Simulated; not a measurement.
## hypothetical Cs2CoO2: which magnetic order is lowest: cost of one run

PBEsol with U = 2.1 eV on Co d; plane-wave spin-polarised DFT, collinear, default PAW files, self-consistent single point. The cell holds 10 atoms.

The same order again, its shells started from the orbital state of the lowest run.

Contents of input.yaml:

```yaml
crystal:
  lattice:
    - [-2.17289139, 2.17289139, 6.84262496]
    - [2.17289139, -2.17289139, 6.84262496]
    - [4.34578278, 4.34578278, -13.68524992]
  atoms:
    - { symbol: Cs, position: [0.34567431, 0.34567431, 0.0] }
    - { symbol: Cs, position: [0.34567431, 0.34567431, 0.5] }
    - { symbol: Cs, position: [0.65432569, 0.65432569, 0.0] }
    - { symbol: Cs, position: [0.65432569, 0.65432569, 0.5] }
    - { symbol: Co, position: [0.0, 0.0, 0.0], spin: 3.0 }
    - { symbol: Co, position: [0.0, 0.0, 0.5], spin: -3.0 }
    - { symbol: O, position: [0.12528255, 0.12528255, 0.0] }
    - { symbol: O, position: [0.12528255, 0.12528255, 0.5] }
    - { symbol: O, position: [0.87471745, 0.87471745, 0.0] }
    - { symbol: O, position: [0.87471745, 0.87471745, 0.5] }
magnetization:
  spin_polarized: true
kpoints:
  mp_grid: { grid: [8, 8, 4] }
hamiltonian:
  xc: pbesol
  hubbard:
    occupation_matrices:
      a2_more:
        matrix:
          - [0.8405, 0.0, 0.0, 0.0003, 0.0]
          - [0.0, 0.9962, 0.0, 0.0, 0.0]
          - [0.0, 0.0, 0.9962, 0.0, 0.0]
          - [0.0003, 0.0, 0.0, 0.998, 0.0]
          - [0.0, 0.0, 0.0, 0.0, 0.9978]
      a2_less:
        matrix:
          - [0.7446, 0.0001, 0.0, -0.0059, 0.0]
          - [0.0001, 0.3409, 0.0, 0.0, 0.0]
          - [0.0, 0.0, 0.3425, 0.0, 0.0]
          - [-0.0059, 0.0, 0.0, 0.0066, 0.0]
          - [0.0, 0.0, 0.0, 0.0, 0.9921]
    sites:
      - { site: 4, l: d, u_eff: 2.1, starting_ns: [{ spin: up, occupation_matrix: a2_more }, { spin: down, occupation_matrix: a2_less }] }
      - { site: 5, l: d, u_eff: 2.1, starting_ns: [{ spin: up, occupation_matrix: a2_less }, { spin: down, occupation_matrix: a2_more }] }
scf:
  occupations: { method: fermi_dirac, width: 0.02 }
  lower_state_search: "off"
checkpoint:
  write: ground.run
  compress: false
  write_wavefunctions: false
  write_every: 100000
```

Launch:

```sh
> dft run input.yaml --threads 2 --pin off --max-ram 5120MiB --backend cpu --events-out ev --progress --plain --runs-dir out
```

The cutoff in use is 420 eV. For reference, a run of the same kind (10 atoms, 55 k-points, 60 bands, 5,045 plane waves and two spins; 15 SCF cycles) took 40 s and 1.6 GiB on the same hardware.

What time and memory should one allow on 2 threads of Arm Neoverse V2, shared host?

A cutoff of 420 eV is a sphere of radius 10.5 Å⁻¹, so a cell of 258 Å³ holds about V·G³/6π² = 5,051 plane waves. Symmetry cuts the 8×8×4 mesh from 256 to 132 points. The run has 132 k-points, 60 bands, 5,045 plane waves and two spins. Taking the work of a cycle as k-points × spins × bands × plane waves, that is 2.4 times the reference, or 96 s at the reference's 15 cycles. The run needed 17 SCF cycles, which makes it about 1.8 min. One copy of the wavefunctions takes 1.2 GiB at 16 bytes a coefficient, against 0.5 GiB in the reference; grids, projectors and work arrays come on top. Measured: about 89 s, with a peak of 2.9 GiB. The estimate holds within 25 %.

[Logs and program files are shortened in this print: banners, set-up blocks, solver, clock and traceback lines can be left out without a mark of their own.]

[Logs are printed without paths, hosts, clocks, repeated set-up lines and the standing remarks that a program may print on its own settings, such as how far it seeks lower states.]

[Hosts, paths, dates, database ids (printed as entryN), source tags and the programs' standing remarks are cut or masked in the printed files.]

[Where a cell is said to come from a database of computed structures, the database is the Materials Project.]
